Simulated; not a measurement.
# NiSe2 (model structure): what the settings do to the optical spectrum

Aim: to see which settings the spectrum of NiSe2 (model structure) depends on, and what each costs. The cell was made here by substitution or stacking, whether or not such a phase is known.

Calculated with an electronic-structure code; DFT, PBE, plane-wave PAW, default files, scalar-relativistic, independent-particle optical response without local fields.

### 1. Starting point

The cell holds 3 atoms: 2 Se and 1 Ni. Cell: a = 3.801 Å, b = 6.583 Å, c = 28.433 Å, α = 90.0°, β = 90.0°, γ = 30.0°. All S replaced by Se in a single layer of NiS2. Vacuum lies along c. The height across the vacuum is the one that the program set for its solve, not the one typed.

### 2. Relaxation

Spectra hang on bond lengths, so the cell is first brought to its minimum.

This step: DFT, PBE, plane-wave PAW, default files, scalar-relativistic, relaxation.

input.yaml

```yaml
crystal:
  lattice:
    - [3.80050652, 0.0, 0.0]
    - [5.70075977, 3.29133519, 0.0]
    - [0.0, 0.0, 18.1434411]
  atoms:
    - { symbol: Se, position: [0.0, 0.33333333, 0.56384437] }
    - { symbol: Se, position: [0.0, 0.33333333, 0.43615563] }
    - { symbol: Ni, position: [0.0, 0.0, 0.5], spin: 1.0 }
  periodic: [true, true, false]
magnetization:
  spin_polarized: true
kpoints:
  mp_grid: { grid: [14, 14, 1] }
scf:
  occupations: { method: fermi_dirac, width: 0.05 }
hamiltonian:
  xc: pbe
  pseudopotentials: { kind: paw }
output:
  forces: true
  stress: true
relax:
  f_tol: 0.02
  max_steps: 50
  cell: {}
```

Launch:

```console
$ dft run input.yaml --threads 4 --pin off --max-ram 8192MiB --backend cpu --events-out ev --progress --plain --runs-dir out
```

Numbers of over 12 decimals in the logs are rounded to 6 here.

The program printed:

```text
[...]
cell:  # Å, volume = 304.8958 Å³
    - [3.518810, 5.345565156877404e-9, 0]
    - [5.278215, 3.047379, 0]
    - [0, 0, 28.433426]
  atoms:
    - { symbol: Se, position: [1.1102230246251565e-16, 0.333333, 0.364822] }
    - { symbol: Se, position: [1.1102230246251565e-16, 0.333333, 0.273280] }
    - { symbol: Ni, position: [0, -1.233581139391486e-16, 0.319051] }
[key lines of the parts left out:]
SCF converged after 11 iterations
Magnetization: 0.0000 μB (25.0000 up, 25.0000 down)
Free energy (F): -16778.130076 eV
Fermi energy:    -4.326328 eV
P = ½ c Tr σ = 0.0190 N/m
```

Elapsed: 30 s, on 4 threads of AMD EPYC 9R45, shared host; peak memory 1 GiB; 1.9 min of CPU time.

With the open boundary the program solves in a cell lengthened to 28.4 Å along the normal; volumes below are of that cell.

Step by step:

| step | energy less that of the first step (eV) | largest force component (eV/Å) | volume (Å³) |
| --- | --- | --- | --- |
| 1 | 0.0000 | 0.7214 | 355.67 |
| 2 | -0.0844 | 0.3094 | 343.13 |
| 3 | -0.1406 | 0.7416 | 310.60 |
| 4 | -0.1799 | 0.0671 | 311.81 |
| 5 | -0.1840 | 0.0129 | 306.40 |
| 6 | -0.1842 | 0.0021 | 304.90 |
| 7* | -0.1827 | 0.0019 | 304.90 |

Relaxation steps marked * repeat the geometry before them on a plane-wave basis chosen anew for their cell, so energy and pressure can jump there.

The run keeps the 12 symmetry operations that it works with, so distortions that break them were not tested.

| cell as run | before | after | change |
| --- | --- | --- | --- |
| a (Å) | 3.801 | 3.519 | -7.4 % |
| b (Å) | 6.583 | 6.095 | -7.4 % |

The atoms that moved most (Å, along periodic axes as changes of fractional coordinates times the final cell, across vacuum about the mean position):

| atom | dx | dy | dz | length |
| --- | --- | --- | --- | --- |
| Se2 | 0.000 | 0.000 | -0.143 | 0.143 |
| Se1 | 0.000 | 0.000 | 0.143 | 0.143 |

The relaxed structure:

```xyz
3
Lattice="3.5188 0.0000 0.0000 5.2782 3.0474 0.0000 0.0000 0.0000 28.4334" Properties=species:S:1:pos:R:3
Se    1.7594    1.0158   10.3731
Se    1.7594    1.0158    7.7703
Ni    0.0000    0.0000    9.0717
```

The relaxation ends with a largest force component of 0.0019 eV/Å. No moment survives the cycle: this start ends non-magnetic.

### 3. Spectrum

The spectrum is a sum over vertical transitions between filled and empty bands at the fixed density, so many empty bands are needed.

This step: DFT, PBE, plane-wave PAW, default files, scalar-relativistic, independent-particle optical response without local fields.

input.yaml

```yaml
crystal:
  lattice:
    - [3.5188097877, 5.3e-09, 0.0]
    - [5.278214677, 3.0473786753, 0.0]
    - [0.0, 0.0, 17.6]
  atoms:
    - { symbol: Se, position: [0.0, 0.3333333333, 0.5739444732] }
    - { symbol: Se, position: [0.0, 0.3333333333, 0.4260555268] }
    - { symbol: Ni, position: [0.0, 0.0, 0.5] }
kpoints:
  mp_grid: { grid: [20, 20, 1] }
scf:
  occupations: { method: fermi_dirac, width: 0.05 }
hamiltonian:
  xc: pbe
  pseudopotentials: { kind: paw }
output:
  optics:
    e_range: [0, 20]
    de: 0.05
    sigma: 0.1
    drude_damping: 0.03
    nscf_kmesh: { grid: [36, 36, 1] }
    bands: { spectra_wanted_up_to: 20 }
```

The program printed:

```text
[...]
Crystal: 3 atoms, lattice volume = 188.727 Å³
Basis set: ecut = 420 eV, 3665 PW (Γ)
Bands: 30, of which v1, the nominal top of the filled ones, is band 25 counted from 1 (24 counted from 0)
[...]
k-points: 44 of 400 (time reversal used)
[...]
SCF 1 converged in 11 iterations: F = -16778.128564 eV  dr2 = 8.35e-12
[...]
SCF converged after 11 iterations
Free energy (F): -16778.128564 eV
[...]
Fermi energy:    0.412172 eV
[...]
(head of the table of spectra)
# intraband_term = drude
# n_periodic_directions = 2
# eps1_interband_at_0(xx yy zz xy xz yz) = 12.655787 12.655787 4.355865 -0.000000 0.000000 0.000000
# eps1_interband_at_0_completed(xx yy zz) = 12.677472 12.677472 4.377421
# k_sum = mesh_cells
# eps2_relative_error = 0.0012
# drude_weight_relative_error = 0.0057
# eps1_interband_at_0_relative_error = 0.0106
# f_sum_interband_n_eff(xx yy zz) = 17.221756 17.221756 18.091089
# f_sum_interband_n_eff_momentum_only(xx yy zz) = 14.882153 14.882153 15.586354
# fermi_ev = 0.411761
# fermi_mp_grid = 36 36 1
# fermi_mp_shift = 0 0 0
# occupation_method = fermi_dirac
# smearing_width_ev = 5e-2
# drude_damping_ev = 3e-2
# drude_plasma_energy_squared_ev2(xx yy zz xy xz yz) = 5.336760 5.336760 0.000000 0.000000 0.000000 0.000000
# drude_plasma_energy_ev(xx yy zz) = 2.310143 2.310143 0.000000
# f_sum_intraband_n_eff(xx yy zz) = 0.730463 0.730463 0.000000
# f_sum_n_eff(xx yy zz) = 17.952219 17.952219 18.091089 of n_electrons = 50.000000
```

Wall time 49 s (4 threads); peak memory 2.7 GiB.

Read-outs, printed or worked out from the files:

| Quantity | Value |
| --- | --- |
| strongest absorbance peak | 8.551 eV |
| peak absorbance | 15.51 % |
| bands summed | 97 |
| spectra valid up to | 28.35 eV |
| program's estimate of the k-sum error in Im epsilon | 0.12 % |
| electrons in the f-sum | 17.95 |

The absorbance of the free sheet, E ∥ x or y has structure finer than the step of the table below, so its rows give means over 0.5 eV, whole bins alone (the curve runs from 0.3 to 20 eV). Peaks (eV: height): 0.80: 10.0, 2.20: 12.0, 5.25: 11.9, 7.15: 11.5, 8.55: 15.5, 10.25: 10.4, 11.10: 11.4.

The absorbance of the free sheet, E ∥ x or y by photon energy; means over each step:

| photon energy (eV) | absorbance of the free sheet, E ∥ x or y (%) |
| --- | --- |
| 1.0 | 5.58 |
| 1.5 | 4.55 |
| 2.0 | 9.14 |
| 2.5 | 7.94 |
| 3.0 | 3.43 |
| 3.5 | 6.73 |
| 4.0 | 7.08 |
| 4.5 | 3.22 |
| 5.0 | 5.28 |
| 5.5 | 9.21 |
| 6.0 | 8.13 |
| 6.5 | 5.33 |
| 7.0 | 8.70 |
| 7.5 | 8.77 |
| 8.0 | 9.40 |
| 8.5 | 13.8 |
| 9.0 | 12.6 |
| 9.5 | 11.1 |
| 10.0 | 8.92 |
| 10.5 | 9.16 |
| 11.0 | 9.51 |
| 11.5 | 8.63 |
| 12.0 | 7.01 |
| 12.5 | 6.29 |
| 13.0 | 7.54 |
| 13.5 | 7.19 |
| 14.0 | 6.24 |
| 14.5 | 4.93 |
| 15.0 | 4.36 |
| 15.5 | 4.83 |
| 16.0 | 3.68 |
| 16.5 | 3.45 |
| 17.0 | 3.12 |
| 17.5 | 2.59 |
| 18.0 | 2.40 |
| 18.5 | 2.38 |
| 19.0 | 2.32 |
| 19.5 | 2.10 |

### 4. Open boundary along the normal

Images of the sheet along the normal can still act on each other, so their distance or their coupling is changed.

input.yaml: that of step 3 with these lines changed.

```diff
@@ -9,2 +9,3 @@
     - { symbol: Ni, position: [0.0, 0.0, 0.5] }
+  periodic: [true, true, false]
 kpoints:
```

The program printed:

```text
[...]
Crystal: 3 atoms, lattice volume = 311.032 Å³
Basis set: ecut = 420 eV, 6067 PW (Γ)
Bands: 30, of which v1, the nominal top of the filled ones, is band 25 counted from 1 (24 counted from 0)
[...]
k-points: 44 of 400 (time reversal used)
[...]
SCF 1 converged in 11 iterations: F = -16778.128638 eV  dr2 = 7.28e-12
[...]
SCF converged after 11 iterations
Free energy (F): -16778.128638 eV
[...]
Fermi energy:    -4.326208 eV
[...]
(head of the table of spectra)
# intraband_term = drude
# n_periodic_directions = 2
[...]
# eps1_interband_at_0_completed(xx yy zz) = 8.086113 8.086113 3.049101
# k_sum = mesh_cells
# eps2_relative_error = 0.0011
# drude_weight_relative_error = 0.0052
# eps1_interband_at_0_relative_error = 0.0107
# f_sum_interband_n_eff(xx yy zz) = 17.346987 17.346987 18.210883
# f_sum_interband_n_eff_momentum_only(xx yy zz) = 14.936190 14.936190 15.652051
# fermi_ev = -4.326626
# fermi_mp_grid = 36 36 1
# fermi_mp_shift = 0 0 0
# occupation_method = fermi_dirac
# smearing_width_ev = 5e-2
# drude_damping_ev = 3e-2
[...]
# drude_plasma_energy_ev(xx yy zz) = 1.799564 1.799564 0.000000
# f_sum_intraband_n_eff(xx yy zz) = 0.730509 0.730509 0.000000
# f_sum_n_eff(xx yy zz) = 18.077496 18.077496 18.210883 of n_electrons = 50.000000
```

Elapsed: 2.4 min, on 4 threads; peak memory 4.1 GiB; 7.9 min of CPU time.

This step gave:

```
strongest absorbance peak                           : 8.573 eV
peak absorbance                                     : 16.00 %
bands summed                                        : 129
spectra valid up to                                 : 28.81 eV
program's estimate of the k-sum error in Im epsilon : 0.11 %
electrons in the f-sum                              : 18.08
```

The absorbance of the free sheet has structure finer than the step of the table below, so its rows give means over 0.5 eV, whole bins alone (the curve runs from 0.3 to 20 eV). Peaks (eV: height): base run 0.80: 10.0, 2.20: 12.0, 5.25: 11.9, 7.15: 11.5, 8.55: 15.5, 10.25: 10.4, 11.10: 11.4; open boundary along the normal 0.80: 10.0, 2.20: 12.0, 5.25: 11.9, 7.15: 11.4, 8.55: 15.9, 10.15: 10.5, 11.10: 11.3.

The runs together. Table of absorbance of the free sheet by photon energy; means over each step:

| photon energy (eV) | base run (%) | open boundary along the normal (%) |
| --- | --- | --- |
| 1.0 | 5.58 | 5.58 |
| 1.5 | 4.55 | 4.55 |
| 2.0 | 9.14 | 9.14 |
| 2.5 | 7.94 | 7.94 |
| 3.0 | 3.43 | 3.43 |
| 3.5 | 6.73 | 6.73 |
| 4.0 | 7.08 | 7.07 |
| 4.5 | 3.22 | 3.23 |
| 5.0 | 5.28 | 5.26 |
| 5.5 | 9.21 | 9.19 |
| 6.0 | 8.13 | 8.16 |
| 6.5 | 5.33 | 5.44 |
| 7.0 | 8.70 | 8.49 |
| 7.5 | 8.77 | 8.91 |
| 8.0 | 9.40 | 9.21 |
| 8.5 | 13.8 | 14.0 |
| 9.0 | 12.6 | 12.6 |
| 9.5 | 11.1 | 10.9 |
| 10.0 | 8.92 | 9.33 |
| 10.5 | 9.16 | 8.86 |
| 11.0 | 9.51 | 9.56 |
| 11.5 | 8.63 | 8.46 |
| 12.0 | 7.01 | 7.11 |
| 12.5 | 6.29 | 6.65 |
| 13.0 | 7.54 | 7.16 |
| 13.5 | 7.19 | 7.23 |
| 14.0 | 6.24 | 6.38 |
| 14.5 | 4.93 | 4.80 |
| 15.0 | 4.36 | 4.53 |
| 15.5 | 4.83 | 4.50 |
| 16.0 | 3.68 | 3.88 |
| 16.5 | 3.45 | 3.53 |
| 17.0 | 3.12 | 2.89 |
| 17.5 | 2.59 | 2.87 |
| 18.0 | 2.40 | 2.31 |
| 18.5 | 2.38 | 2.27 |
| 19.0 | 2.32 | 2.31 |
| 19.5 | 2.10 | 2.03 |

The strongest peak goes from 8.55 to 8.57 eV, at 3.0 times the base run's time.

### 5. Line width, 0.03 eV

Only the lines' width or shape changes, not the transitions.

input.yaml: that of step 4 with these lines changed.

```diff
@@ -9,3 +9,2 @@
     - { symbol: Ni, position: [0.0, 0.0, 0.5] }
-  periodic: [true, true, false]
 kpoints:
@@ -21,3 +20,3 @@
     de: 0.05
-    sigma: 0.1
+    sigma: 0.03
     drude_damping: 0.03
```

The program printed:

```text
[...]
Crystal: 3 atoms, lattice volume = 188.727 Å³
Basis set: ecut = 420 eV, 3665 PW (Γ)
Bands: 30, of which v1, the nominal top of the filled ones, is band 25 counted from 1 (24 counted from 0)
[...]
k-points: 44 of 400 (time reversal used)
[...]
SCF 1 converged in 11 iterations: F = -16778.128564 eV  dr2 = 8.35e-12
[...]
SCF converged after 11 iterations
Free energy (F): -16778.128564 eV
[...]
Fermi energy:    0.412172 eV
[...]
(head of the table of spectra)
# intraband_term = drude
# n_periodic_directions = 2
[...]
# eps1_interband_at_0_completed(xx yy zz) = 12.471061 12.471061 4.373567
# k_sum = mesh_cells
# eps2_relative_error = 0.0033
# drude_weight_relative_error = 0.0057
# eps1_interband_at_0_relative_error = 0.0126
# f_sum_interband_n_eff(xx yy zz) = 17.177493 17.177493 18.051068
# f_sum_interband_n_eff_momentum_only(xx yy zz) = 14.861711 14.861711 15.567742
# fermi_ev = 0.411759
# fermi_mp_grid = 36 36 1
# fermi_mp_shift = 0 0 0
# occupation_method = fermi_dirac
# smearing_width_ev = 5e-2
# drude_damping_ev = 3e-2
[...]
# drude_plasma_energy_ev(xx yy zz) = 2.310215 2.310215 0.000000
# f_sum_intraband_n_eff(xx yy zz) = 0.730508 0.730508 0.000000
# f_sum_n_eff(xx yy zz) = 17.908002 17.908002 18.051068 of n_electrons = 50.000000
```

The job ended after 67 s (4 threads; peak memory 2.9 GiB).

This step gave:

```
strongest absorbance peak                           : 8.551 eV
peak absorbance                                     : 16.90 %
bands summed                                        : 96
spectra valid up to                                 : 28.28 eV
program's estimate of the k-sum error in Im epsilon : 0.33 %
electrons in the f-sum                              : 17.91
```

The absorbance of the free sheet has structure finer than the step of the table below, so its rows give means over 0.5 eV, whole bins alone (the curve runs from 0.3 to 20 eV). Peaks (eV: height): base run 0.80: 10.0, 2.20: 12.0, 5.25: 11.9, 7.15: 11.5, 8.55: 15.5, 10.25: 10.4, 11.10: 11.4; line width, 0.03 eV 0.75: 12.8, 2.20: 12.6, 5.25: 15.4, 6.15: 14.2, 7.10: 12.4, 8.55: 16.9, 11.05: 12.8.

The runs together. Table of absorbance of the free sheet by photon energy; means over each step:

| photon energy (eV) | base run (%) | line width, 0.03 eV (%) |
| --- | --- | --- |
| 1.0 | 5.58 | 5.58 |
| 1.5 | 4.55 | 4.54 |
| 2.0 | 9.14 | 9.21 |
| 2.5 | 7.94 | 7.87 |
| 3.0 | 3.43 | 3.40 |
| 3.5 | 6.73 | 6.76 |
| 4.0 | 7.08 | 7.00 |
| 4.5 | 3.22 | 3.15 |
| 5.0 | 5.28 | 5.29 |
| 5.5 | 9.21 | 9.12 |
| 6.0 | 8.13 | 8.24 |
| 6.5 | 5.33 | 5.10 |
| 7.0 | 8.70 | 8.79 |
| 7.5 | 8.77 | 8.77 |
| 8.0 | 9.40 | 9.36 |
| 8.5 | 13.8 | 13.9 |
| 9.0 | 12.6 | 12.6 |
| 9.5 | 11.1 | 11.1 |
| 10.0 | 8.92 | 9.00 |
| 10.5 | 9.16 | 9.12 |
| 11.0 | 9.51 | 9.53 |
| 11.5 | 8.63 | 8.59 |
| 12.0 | 7.01 | 6.99 |
| 12.5 | 6.29 | 6.23 |
| 13.0 | 7.54 | 7.57 |
| 13.5 | 7.19 | 7.24 |
| 14.0 | 6.24 | 6.24 |
| 14.5 | 4.93 | 4.91 |
| 15.0 | 4.36 | 4.32 |
| 15.5 | 4.83 | 4.86 |
| 16.0 | 3.68 | 3.66 |
| 16.5 | 3.45 | 3.45 |
| 17.0 | 3.12 | 3.13 |
| 17.5 | 2.59 | 2.57 |
| 18.0 | 2.40 | 2.40 |
| 18.5 | 2.38 | 2.37 |
| 19.0 | 2.32 | 2.33 |
| 19.5 | 2.10 | 2.09 |

The strongest peak stays at 8.55 eV, at 1.4 times the base run's time.

### 6. One more variant

In this try the input is made faulty on purpose, to show what that does.

input.yaml: that of step 5 with these lines changed.

```diff
@@ -13,2 +13,3 @@
   occupations: { method: fermi_dirac, width: 0.05 }
+  max_iter: 60
 hamiltonian:
@@ -20,3 +21,3 @@
     de: 0.05
-    sigma: 0.03
+    sigma: "0.1 nm"
     drude_damping: 0.03
```

The program printed:

```text
Error: YAML parse error: error: line 22 column 12: expected [energy], got [length] (`nm`)
  --> <input>:22:12
   |
20 |     e_range: [0, 20]
21 |     de: 0.05
22 |     sigma: "0.1 nm"
   |            ^ expected [energy], got [length] (`nm`)
23 |     drude_damping: 0.03
24 |     nscf_kmesh: { grid: [36, 36, 1] }
   |
```

Run time: 0.02 s. Hardware: 4 threads; peak memory 0.029 GiB.

The run ended with an error.

The program's message: “Error: YAML parse error: error: line 22 column 12: expected [energy], got [length] (`nm`)”

The change that led to it: output.optics.sigma = "0.1 nm".

The base run's input doesn't have this fault.

### 7. Biaxial strain, x +6.0 %, y +6.0 %

Deforming the cell changes overlaps and with them gaps and oscillator strengths.

input.yaml

```yaml
crystal:
  lattice:
    - [3.729938375, 5.7e-09, 0.0]
    - [5.5949075576, 3.2302213958, 0.0]
    - [0.0, 0.0, 17.6]
  atoms:
    - { symbol: Se, position: [0.0, 0.3333333333, 0.5739444732] }
    - { symbol: Se, position: [0.0, 0.3333333333, 0.4260555268] }
    - { symbol: Ni, position: [0.0, 0.0, 0.5] }
kpoints:
  mp_grid: { grid: [18, 18, 1] }
scf:
  occupations: { method: fermi_dirac, width: 0.05 }
hamiltonian:
  xc: pbe
  pseudopotentials: { kind: paw }
output:
  optics:
    e_range: [0, 20]
    de: 0.05
    sigma: 0.1
    drude_damping: 0.03
    nscf_kmesh: { grid: [33, 33, 1] }
    bands: { spectra_wanted_up_to: 20 }
```

The program printed:

```text
[...]
Crystal: 3 atoms, lattice volume = 212.054 Å³
Basis set: ecut = 420 eV, 4139 PW (Γ)
Bands: 30, of which v1, the nominal top of the filled ones, is band 25 counted from 1 (24 counted from 0)
[...]
k-points: 37 of 324 (time reversal used)
[...]
SCF 1 converged in 11 iterations: F = -16777.934924 eV  dr2 = 5.90e-12
[...]
SCF converged after 11 iterations
Free energy (F): -16777.934924 eV
[...]
Fermi energy:    -0.099288 eV
[...]
(head of the table of spectra)
# intraband_term = drude
# n_periodic_directions = 2
[...]
# eps1_interband_at_0_completed(xx yy zz) = 21.831981 21.831981 4.321965
# k_sum = mesh_cells
# eps2_relative_error = 0.0010
# drude_weight_relative_error = 0.0068
# eps1_interband_at_0_relative_error = 0.0185
# f_sum_interband_n_eff(xx yy zz) = 17.309248 17.309248 17.887024
# f_sum_interband_n_eff_momentum_only(xx yy zz) = 15.101729 15.101729 15.633403
# fermi_ev = -0.098189
# fermi_mp_grid = 33 33 1
# fermi_mp_shift = 0 0 0
# occupation_method = fermi_dirac
# smearing_width_ev = 5e-2
# drude_damping_ev = 3e-2
[...]
# drude_plasma_energy_ev(xx yy zz) = 1.632658 1.632658 0.000000
# f_sum_intraband_n_eff(xx yy zz) = 0.409942 0.409942 0.000000
# f_sum_n_eff(xx yy zz) = 17.719190 17.719190 17.887024 of n_electrons = 50.000000
```

Wall time 57 s (4 threads); peak memory 2.6 GiB; 3.4 min of CPU time.

This step gave:

```
strongest absorbance peak                           : 6.785 eV
peak absorbance                                     : 13.00 %
bands summed                                        : 104
spectra valid up to                                 : 28.75 eV
program's estimate of the k-sum error in Im epsilon : 0.1 %
electrons in the f-sum                              : 17.72
```

The atoms keep their fractional positions in the strained cell; they aren't relaxed.

(Part 1 of 2 ends here.)

[Logs are printed without paths, hosts, clocks, repeated set-up lines and the standing remarks that a program may print on its own settings, such as how far it seeks lower states.]

[Hosts, paths, dates, database ids (printed as entryN), source tags and the programs' standing remarks are cut or masked in the printed files.]
